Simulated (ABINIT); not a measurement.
A series of runs on BAs (F-43m).

Symmetry: F-43m, No. 216, cubic system. The conventional cell has a = 4.777 Å, b = 4.777 Å, c = 4.777 Å, α = 90.00°, β = 90.00°, γ = 90.00°. Nearest to B lie 4 As at 2.07 Å. Nearest to As lie 4 B at 2.07 Å. Farther neighbours are not listed.

```xyz
2
Lattice="0.0000 2.3885 2.3885 2.3885 0.0000 2.3885 2.3885 2.3885 0.0000" Properties=species:S:1:pos:R:3 pbc="T T T"
B     0.0000    0.0000    0.0000
As    1.1942    1.1942    1.1942
```

The cell and positions come from the Crystallography Open Database and are kept as given unless a step says otherwise.

One G0W0 run on PBE (4×4×4 mesh, 106 bands, screening to 179.6 eV, Godby-Needs plasmon pole) corrected all points of the mesh. The rows give the lowest empty level at some of them and its correction, each set counted from its own valence top. Program: ABINIT 10.8.3.

```csv
k point,PBE level (eV),correction (eV)
"(0.500, 0.500, 0.000)",1.453,0.497
"(0.250, 0.250, 0.000)",1.672,0.622
"(0.500, 0.250, 0.000)",2.41,0.611
"(0.500, 0.000, 0.000)",2.701,0.647
"(0.250, 0.000, 0.000)",3.074,0.694
"(-0.250, 0.250, 0.000)",3.532,0.718
"(-0.250, 0.500, 0.250)",5.275,0.689
```

Question: Fit the values against the PBE level by a straight line and predict the withheld point, Γ (PBE level = 3.289). How good is the prediction?

Least squares: the means are x = 2.874 and y = 0.640 eV; Σ(x − x̄)(y − ȳ) = 0.4158 and Σ(x − x̄)² = 9.949, so the slope is 0.0418.

correction: 0.520 +0.0418 x eV, with an r.m.s. residual of 0.047 eV. It predicts 0.657 eV; the run gave 0.831 eV, a miss of +0.174 eV, 52 % of the range of the series. The form is too simple for this series.

A rigid shift has slope zero. Here the lowest empty band is stretched by 4.2 %, and over these points the correction spans 0.33 eV. The scatter about the line shows that the correction follows the character of each state, not its energy alone.

Limits: not at the basis limit; no spin-orbit coupling; coarse k mesh.

Wall times in the study that this comes from, which may hold more runs than are used here (ABINIT, PBE, BAs, 2 atoms, cutoff 44 Ha), all on 8 MPI ranks of Arm Neoverse V2, shared host:

| run | k-mesh | bands | screening cutoff | frequencies | wall time |
| --- | --- | --- | --- | --- | --- |
| SCF | 8×8×8 | – | – | – | 7.3 s |
| states at fixed density | 4×4×4 | 114 | – | – | 14 s |
| screening | 4×4×4 | 106 | 6.6 Ha | plasmon pole | 11 s |
| G0W0 self-energy | 4×4×4 | 106 | 6.6 Ha | plasmon pole | 23 s |

Each time is that of one step. Some steps read the files of earlier runs, which need not all be listed here.

[Paths, hosts, dates, memory and timing lines, banners, echoed tables and standing remarks are left out of the program output.]

[Logs are printed without paths, hosts, clocks, repeated set-up lines and the standing remarks that a program may print on its own settings, such as how far it seeks lower states.]

[Runs of the session that timed out or met a known fault of the program may be left out.]

[Hosts, paths, dates, database ids (printed as entryN), source tags and the programs' standing remarks are cut or masked in the printed files.]

[G0W0 gaps are taken among the corrected bands and points alone; a level outside them can change the order at an edge.]

[Where the unnamed code stands beside ABINIT at settings called matched, ABINIT's density can come from a denser mesh and the files from another edition; pairs whose starting gaps differed by over 0.03 eV were left out, so agreement reads better than it is.]
